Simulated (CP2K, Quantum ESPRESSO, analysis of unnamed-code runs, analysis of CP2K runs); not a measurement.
# H_i (8-fold void) in BaF2 (Fm-3m): how far do the levels depend on the basis and the functional? (CP2K), part 2 of 2

Question: at which Fermi levels does H_i (8-fold void) in BaF2 (Fm-3m) change its charge, and how much of the answer depends on the basis and the functional? The model is a cell of 96 host atoms with 1 H put in.

CP2K 2026.2; CP2K Gaussian and plane waves DFT, PBEsol, SR-DZVP basis, GTH potentials; charged supercells in a uniform background, point-charge correction with alignment at far sites; the defect is named by its starting site, which the atom put in leaves on relaxing, at some charges or all; energies and band edges count from a defect-free reference that was run again at each level.

So far. Step 2 (Band edges): The gap at this level is 6.73 eV.

## (3) Relaxing each charge state (continued)

Level of this step: CP2K Gaussian and plane waves DFT, PBEsol, SR-DZVP basis, GTH potentials; relaxation of all atoms of a defect supercell at fixed charge in a uniform background (CP2K).

Energies on the run's own zero. States near gap, by row:

| spin | k | band | energy (eV) | filled by count |
| --- | --- | --- | --- | --- |
| both | 0 | 381 | 1.707 | 1 |
| both | 0 | 382 | 1.709 | 1 |
| both | 0 | 383 | 1.712 | 1 |
| both | 0 | 384 | 1.715 | 1 |
| both | 0 | 385 | 5.214 | 1 |
| both | 0 | 386 | 8.412 | 0 |
| both | 0 | 387 | 9.166 | 0 |
| both | 0 | 388 | 9.184 | 0 |
| both | 0 | 389 | 9.22 | 0 |

The states that were run, at the zone centre alone, on 1 thread of Arm Neoverse V2, shared host:

| charge | moment (μB) | outcome | structures computed | largest displacement of a host atom from its site (Å) | lowest empty less highest filled level (eV) |
| --- | --- | --- | --- | --- | --- |
| 0 | 1 | not converged | - | - | - |
| −1 | 0 | converged | 26 | 0.18 | 3.20 |
| +1 | 0 | converged | 44 | 0.68 | 6.60 |

Against the host's sites the lattice moves most at charge +1 (0.68 Å); the smallest move among the states is 0.18 Å.

At charge +1 the atom put in ends 1.84 Å from where it was put, so the defect's name tells the start alone.

## (4) Corrections and levels

A charged cell interacts with its images and the background. The point-charge term, screened by the static dielectric constant, takes that out, and the potential far from the defect is aligned with the host's. Chemical potentials: Ba (bcc), F (F2 molecule) and H (H2 molecule), run alike.

By state, in eV; the first energy still holds the atoms taken out or put in:

| charge | moment (μB) | energy over the host, electrons at the valence top | point-charge term | potential shift at far sites | its spread | correction |
| --- | --- | --- | --- | --- | --- | --- |
| −1 | 0 | -9.544 | 0.201 | 0.012 | 0.035 | 0.189 |
| +1 | 0 | -18.526 | 0.201 | -0.031 | 0.079 | 0.170 |

Potentials at atomic sites for charge −1, some of the atoms; distances and the model charge refer to the site on which the defect was built:

| atom | distance from that site (Å) | potential less the host's (eV) | point-charge model (eV) |
| --- | --- | --- | --- |
| F6 | 2.787 | -0.195 | 0.245 |
| Ba2 | 2.945 | 0.070 | 0.214 |
| F22 | 5.119 | 0.108 | -0.004 |
| F18 | 5.164 | 0.160 | -0.007 |
| F34 | 5.243 | 0.145 | -0.010 |
| Ba49 | 5.470 | 0.073 | -0.032 |
| F77 | 6.776 | -0.072 | -0.068 |
| F42 | 6.818 | -0.030 | -0.068 |
| Ba26 | 6.907 | -0.037 | -0.049 |
| Ba15 | 6.956 | 0.015 | -0.050 |
| Ba88 | 9.283 | -0.135 | -0.098 |

Over the charge states the far sites scatter by a standard deviation of up to 0.08 eV about the model once its mean shift is taken off, which is the uncertainty of the alignment.

Limit set by the element alone; other compounds of these elements are not counted. Chemical potentials from the elements' reference states: Ba 0.00 eV, F -5.94 eV, H 0.00 eV. Formation energies (Ba-rich), with the Fermi level at the valence top and at the conduction bottom (gap 6.73 eV):

| charge | at valence top (eV) | at conduction bottom (eV) | correction included (eV) |
| --- | --- | --- | --- |
| +1 | -2.83 | 3.90 | 0.17 |
| −1 | 6.17 | -0.56 | 0.19 |

Fermi level (eV), lowest formation energy (eV) and a bar from the least value:
```
     0.00      -2.83 
     0.61      -2.22 ####
     1.22      -1.61 #########
     1.83      -1.00 #############
     2.44      -0.39 #################
     3.05       0.22 #####################
     3.67       0.84 ##########################
     4.28       1.45 ##############################
     4.89       1.28 #############################
     5.50       0.67 ########################
     6.11       0.06 ####################
     6.73      -0.56 ################
```

Limit set by the element alone; other compounds of these elements are not counted. Chemical potentials from the elements' reference states: F 0.00 eV, Ba -11.88 eV, H 0.00 eV. Formation energy by charge state (F-rich; gap 6.73 eV):

| charge | at valence top (eV) | at conduction bottom (eV) | correction included (eV) |
| --- | --- | --- | --- |
| +1 | -2.83 | 3.90 | 0.17 |
| −1 | 6.17 | -0.56 | 0.19 |

(Fermi level (eV), lowest formation energy (eV)): (0.00, -2.83), (0.61, -2.22), (1.22, -1.61), (1.83, -1.00), (2.44, -0.39), (3.05, 0.22), (3.67, 0.84), (4.28, 1.45), (4.89, 1.28), (5.50, 0.67), (6.11, 0.06), (6.73, -0.56)

So at this level: (+1/−1) at 4.50 eV (4.49 without the correction), in a gap of 6.73 eV. Charge 0 was not obtained, so a level that spans it is only the mean of those that it hides. At the zone centre alone a defect band is sampled at one point, which in cells of this size can move these levels by tenths of an eV or more.

## (5) CP2K, HSE06, UZH-DZVP, ADMM, Γ

PBEsol makes the gap too small and spreads bound carriers. HSE06 mixes in exact exchange, which the auxiliary density matrix method (ADMM) makes affordable here, with the basis and potentials made for hybrids (UZH-DZVP); a short PBE run supplies the starting orbitals and screens the integrals. The structures are kept, so only the electrons respond.

defect.inp reads:

```
&GLOBAL
  PROJECT defect
  RUN_TYPE ENERGY
  PRINT_LEVEL LOW
&END GLOBAL
&FORCE_EVAL
  METHOD QS
  &DFT
    BASIS_SET_FILE_NAME BASIS_MOLOPT_UZH
    BASIS_SET_FILE_NAME BASIS_ADMM_UZH
    POTENTIAL_FILE_NAME POTENTIAL_UZH
    CHARGE 1
    &AUXILIARY_DENSITY_MATRIX_METHOD
      ADMM_TYPE ADMM2
      EXCH_CORRECTION_FUNC PBEX
    &END AUXILIARY_DENSITY_MATRIX_METHOD
    WFN_RESTART_FILE_NAME start-RESTART.wfn
    &MGRID
      CUTOFF 500
      REL_CUTOFF 45
      NGRIDS 5
    &END MGRID
    &QS
      METHOD GPW
      MIN_PAIR_LIST_RADIUS -1
      EPS_DEFAULT 1.0E-10
    &END QS
    &SCF
      SCF_GUESS RESTART
      EPS_SCF 1.0E-6
      MAX_SCF 16
      &OT ON
        MINIMIZER DIIS
        PRECONDITIONER FULL_SINGLE_INVERSE
        ENERGY_GAP 0.001
      &END OT
      &OUTER_SCF ON
        EPS_SCF 1.0E-6
        MAX_SCF 12
      &END OUTER_SCF
    &END SCF
    &XC
      &XC_FUNCTIONAL
        &HYB_GGA_XC_HSE06
        &END HYB_GGA_XC_HSE06
      &END XC_FUNCTIONAL
      &HF
        FRACTION 0.25
        &SCREENING
          EPS_SCHWARZ 1.0E-6
          SCREEN_ON_INITIAL_P T
        &END SCREENING
        &MEMORY
          MAX_MEMORY 1265
        &END MEMORY
        &INTERACTION_POTENTIAL
          POTENTIAL_TYPE SHORTRANGE
          OMEGA 0.11
        &END INTERACTION_POTENTIAL
      &END HF
    &END XC
    &PRINT
      &MULLIKEN ON
        &EACH
          QS_SCF 0
          GEO_OPT 0
          CELL_OPT 0
          MD 0
        &END EACH
        ADD_LAST NUMERIC
      &END MULLIKEN
      &MO_CUBES ON
        NHOMO 8
        NLUMO 5
        WRITE_CUBE F
        &EACH
          QS_SCF 0
          GEO_OPT 0
          CELL_OPT 0
          MD 0
        &END EACH
        ADD_LAST NUMERIC
      &END MO_CUBES
      &E_DENSITY_CUBE ON
        STRIDE 2 2 2
        &EACH
          QS_SCF 0
          GEO_OPT 0
          CELL_OPT 0
          MD 0
        &END EACH
        ADD_LAST NUMERIC
      &END E_DENSITY_CUBE
      &V_HARTREE_CUBE ON
        STRIDE 2 2 2
        &EACH
          QS_SCF 0
          GEO_OPT 0
          CELL_OPT 0
          MD 0
        &END EACH
        ADD_LAST NUMERIC
      &END V_HARTREE_CUBE
    &END PRINT
  &END DFT
  &SUBSYS
    &CELL
      A 12.4514616000 0.0000000000 0.0000000000
      B 0.0000000000 12.4514616000 0.0000000000
      C 0.0000000000 0.0000000000 12.4514616000
      PERIODIC XYZ
    &END CELL
    &COORD
      Ba  -0.0071170000 -0.0274150000 -0.0146740000
      Ba  0.0005640000 3.0120890000 3.0321500000
[... 3 atom lines left out ...]
      F   2.1420920000 4.4302570000 4.4300000000
      F   4.7015830000 1.5875860000 4.7039790000
      F   4.6355340000 4.7069870000 1.5915340000
      F   1.5857780000 1.5253020000 4.7025020000
[... 2 atom lines left out ...]
      F   4.4230490000 4.5714020000 4.5706920000
[... 84 atom lines left out ...]
      H   3.2922010000 4.4686020000 4.4681110000
    &END COORD
    &KIND Ba
      BASIS_SET DZVP-MOLOPT-PBE0-GTH-q10
      POTENTIAL GTH-PBE0-q10
      BASIS_SET AUX_FIT admm-dz-q10
    &END KIND
    &KIND F
      BASIS_SET DZVP-MOLOPT-PBE0-GTH-q7
      POTENTIAL GTH-PBE0-q7
      BASIS_SET AUX_FIT admm-dz-q7
    &END KIND
    &KIND H
      BASIS_SET DZVP-MOLOPT-PBE0-GTH-q1
      POTENTIAL GTH-PBE0-q1
      BASIS_SET AUX_FIT admm-dz-q1
    &END KIND
    &PRINT
      &ATOMIC_COORDINATES ON
      &END ATOMIC_COORDINATES
      &CELL ON
      &END CELL
    &END PRINT
  &END SUBSYS
  &PRINT
    &FORCES ON
    &END FORCES
  &END PRINT
&END FORCE_EVAL
```

start.inp reads:

```
&GLOBAL
  PROJECT start
  RUN_TYPE ENERGY
  PRINT_LEVEL LOW
&END GLOBAL
&FORCE_EVAL
  METHOD QS
  &DFT
    BASIS_SET_FILE_NAME BASIS_MOLOPT_UZH
    BASIS_SET_FILE_NAME BASIS_ADMM_UZH
    POTENTIAL_FILE_NAME POTENTIAL_UZH
    CHARGE 1
    &MGRID
      CUTOFF 500
      REL_CUTOFF 45
      NGRIDS 5
    &END MGRID
    &QS
      METHOD GPW
      EPS_DEFAULT 1.0E-10
    &END QS
    &SCF
      SCF_GUESS ATOMIC
      EPS_SCF 1.0E-4
      MAX_SCF 16
      &OT ON
        MINIMIZER DIIS
        PRECONDITIONER FULL_ALL
        ENERGY_GAP 0.001
      &END OT
      &OUTER_SCF ON
        EPS_SCF 1.0E-4
        MAX_SCF 12
      &END OUTER_SCF
    &END SCF
    &XC
      &XC_FUNCTIONAL PBE
      &END XC_FUNCTIONAL
    &END XC
    &PRINT
      &MULLIKEN ON
        &EACH
          QS_SCF 0
          GEO_OPT 0
          CELL_OPT 0
          MD 0
        &END EACH
        ADD_LAST NUMERIC
      &END MULLIKEN
      &MO_CUBES ON
        NHOMO 8
        NLUMO 5
        WRITE_CUBE F
        &EACH
          QS_SCF 0
          GEO_OPT 0
          CELL_OPT 0
          MD 0
        &END EACH
        ADD_LAST NUMERIC
      &END MO_CUBES
    &END PRINT
  &END DFT
  &SUBSYS
    &CELL
      A 12.4514616000 0.0000000000 0.0000000000
      B 0.0000000000 12.4514616000 0.0000000000
      C 0.0000000000 0.0000000000 12.4514616000
      PERIODIC XYZ
    &END CELL
    &COORD
      Ba  -0.0071170000 -0.0274150000 -0.0146740000
      Ba  0.0005640000 3.0120890000 3.0321500000
[... 3 atom lines left out ...]
      F   2.1420920000 4.4302570000 4.4300000000
      F   4.7015830000 1.5875860000 4.7039790000
      F   4.6355340000 4.7069870000 1.5915340000
      F   1.5857780000 1.5253020000 4.7025020000
[... 2 atom lines left out ...]
      F   4.4230490000 4.5714020000 4.5706920000
[... 84 atom lines left out ...]
      H   3.2922010000 4.4686020000 4.4681110000
    &END COORD
    &KIND Ba
      BASIS_SET DZVP-MOLOPT-PBE0-GTH-q10
      POTENTIAL GTH-PBE0-q10
    &END KIND
    &KIND F
      BASIS_SET DZVP-MOLOPT-PBE0-GTH-q7
      POTENTIAL GTH-PBE0-q7
    &END KIND
    &KIND H
      BASIS_SET DZVP-MOLOPT-PBE0-GTH-q1
      POTENTIAL GTH-PBE0-q1
    &END KIND
    &PRINT
      &ATOMIC_COORDINATES ON
      &END ATOMIC_COORDINATES
      &CELL ON
      &END CELL
    &END PRINT
  &END SUBSYS
  &PRINT
    &FORCES ON
    &END FORCES
  &END PRINT
&END FORCE_EVAL
```

The run is started by

```sh
$ OMP_NUM_THREADS=1 cp2k.psmp -i start.inp -o start.out
$ OMP_NUM_THREADS=1 cp2k.psmp -i defect.inp -o defect.out
```

Numbers of over 12 decimals in the logs are rounded to 6 here.

The program printed:

```text
CP2K| version string:                                       CP2K version 2026.2
 CP2K| Input file name                                                defect.inp

[...]
GLOBAL| Basis set file name                                    BASIS_MOLOPT_UZH
 GLOBAL| Potential file name                                       POTENTIAL_UZH
[...]
GLOBAL| Project name                                                     defect
 GLOBAL| Run type                                                         ENERGY
[...]
GLOBAL| Total number of message passing processes                             1
 GLOBAL| Number of threads for this process                                    1
[...]
CELL| Volume [angstrom^3]:                                          1930.460860
 CELL| Vector a [angstrom]:      12.451     0.000     0.000   |a| =    12.451462
 CELL| Vector b [angstrom]:       0.000    12.451     0.000   |b| =    12.451462
 CELL| Vector c [angstrom]:       0.000     0.000    12.451   |c| =    12.451462
 CELL| Angle (b,c), alpha [degree]:                                    90.000000
 CELL| Angle (a,c), beta  [degree]:                                    90.000000
 CELL| Angle (a,b), gamma [degree]:                                    90.000000
 CELL| Numerically orthorhombic:                                             YES
 CELL| Periodicity                                                           XYZ

[...]
TOTAL NUMBERS AND MAXIMUM NUMBERS

  Total number of            - Atomic kinds:                                   3
                             - Atoms:                                         97
                             - Shell sets:                                    97
[...]
Hartree-Fock Exchange energy:                               -79.140262

  Total energy:                                             -2372.554931

  outer SCF iter =    1 RMS gradient =   0.67E-06 energy =      -2372.5549309449
  outer SCF loop converged in   1 iterations or    8 steps

 The electron density is written in Cube    file format to the file:

 defect-ELECTRON_DENSITY-1_0.cube

 !-----------------------------------------------------------------------------!
                     Mulliken Population Analysis

 #  Atom  Element  Kind  Atomic population                           Net charge
       1     Ba       1          8.364761                              1.635239
       2     Ba       1          8.356033                              1.643967
       3     Ba       1          8.360437                              1.639563
[...]
96     F        2          7.813571                             -0.813571
      97     H        3          0.747639                              0.252361
 # Total charge                            768.000000                  1.000000

 !-----------------------------------------------------------------------------!

  Eigenvalues of the occupied subspace spin            1
 ---------------------------------------------
      -0.89476098     -0.88119416     -0.87787970     -0.87716081
      -0.87537876     -0.87324816     -0.87219036     -0.86975967
      -0.86908128     -0.86835662     -0.86824405     -0.86769532
[...]
0.01238542      0.01268236      0.01278461      0.01311470
 Fermi Energy [eV] :    0.356869

  Using OT eigensolver for additional unoccupied orbitals spin            1
  Lowest Eigenvalues of the unoccupied subspace spin            1
 -----------------------------------------------------
 OT| Eigensolver reached convergence in 119 iterations
       0.32582382      0.33264204      0.33331802      0.33344034
       0.33535932

 HOMO - LUMO gap [eV] :    8.509248

 ENERGY| Total FORCE_EVAL ( QS ) energy [hartree]          -2372.554931
```

By state, in eV; the first energy still holds the atoms taken out or put in:

| charge | moment (μB) | energy over the host, electrons at the valence top | point-charge term | potential shift at far sites | its spread | correction |
| --- | --- | --- | --- | --- | --- | --- |
| −1 | 0 | -9.035 | 0.201 | 0.001 | 0.038 | 0.200 |
| +1 | 0 | -20.156 | 0.201 | -0.023 | 0.080 | 0.177 |

Against the first level the gap goes from 6.73 to 8.66 eV, and the level that moves most, (+1/−1), from 4.50 to 5.57 eV; counted from the conduction bottom it moves by 0.86 eV, so it follows the conduction band more closely, by this count alone (no common zero is set between the two levels of method).

## (6) Side by side

Gap and levels in eV, each above its own valence top:

| level of method | gap | (+1/−1) | runs |
| --- | --- | --- | --- |
| CP2K, PBEsol, SR-DZVP, Γ | 6.73 | 4.50 | relaxations |
| CP2K, HSE06, UZH-DZVP, ADMM, Γ | 8.66 | 5.57 | single points |

Formation energies in eV with the Fermi level at the valence top and the elements as references, each run at its own level:

| level of method | +1 | −1 |
| --- | --- | --- |
| CP2K, PBEsol, SR-DZVP, Γ | -2.83 | 6.17 |
| CP2K, HSE06, UZH-DZVP, ADMM, Γ | -4.10 | 7.05 |

## (7) Results

- gap of the host (CP2K, PBEsol): 6.73 eV
- gap with HSE06: 8.66 eV
- level (plus 1/minus 1), CP2K, PBEsol, SR-DZVP, Γ: 4.50 eV above the valence top
- level (plus 1/minus 1), CP2K, HSE06, UZH-DZVP, ADMM, Γ: 5.57 eV above the valence top

In words: At the level trusted most (CP2K, HSE06, UZH-DZVP, ADMM, Γ) the charge changes at 5.57 eV (+1/−1) above the valence top, in a gap of 8.66 eV. Charge 0 was not obtained at that level, so a level that spans it is only the mean of the two that it hides, and no sign that this charge is unstable. HSE06, with its own basis and potentials, opens the gap by 1.94 eV, and the levels move by 1.07 eV against the valence top; a relaxation under the hybrid, not done here, would move them further. CP2K warns that the screened exchange reaches further than half the cell and that total energies may suffer; neither this nor the small auxiliary basis was tested against a larger cell or plane waves, so the hybrid's gap and levels are rough. Not obtained: charge 0 with moment 1 μB (not converged). The formation energy turns negative for some Fermi levels (Ba-rich), which would push the Fermi level away from there. The formation energy turns negative for some Fermi levels (F-rich), which would push the Fermi level away from there. Only the charges −1 and +1 were placed; others may be stable too. With its standard share of exact exchange, a screened hybrid still makes the gap of so wide-gap an insulator too small, which bears on the distance of the levels from both edges. Limits: sampling at the zone centre alone can move energies of charged and open-shell states by tenths of an eV or more in cells of this size; where a gas molecule sets a chemical potential or the host's formation energy, its binding is uncorrected; spin–orbit coupling, which can matter with heavy atoms, is left out.

[Logs are printed without paths, hosts, clocks, repeated set-up lines and the standing remarks that a program may print on its own settings, such as how far it seeks lower states.]

[Hosts, paths, dates, database ids (printed as entryN), source tags and the programs' standing remarks are cut or masked in the printed files.]

[For some hosts the program warned that the k-mesh of the response run may be too coarse for force constants and the static dielectric constant; such warnings are not shown here.]

[Charge tables in the logs are Mulliken or Hirshfeld populations, whose sizes and signs can differ; where basis functions stand at a vacancy, SIESTA counts their charge against the missing atom's valence.]

[In relaxation paths of CP2K, step 0 can be the structure after the first move, since the trajectory file begins there, and the last row can be the final structure solved once more.]

[This study's Quantum ESPRESSO runs used version 7.5.]
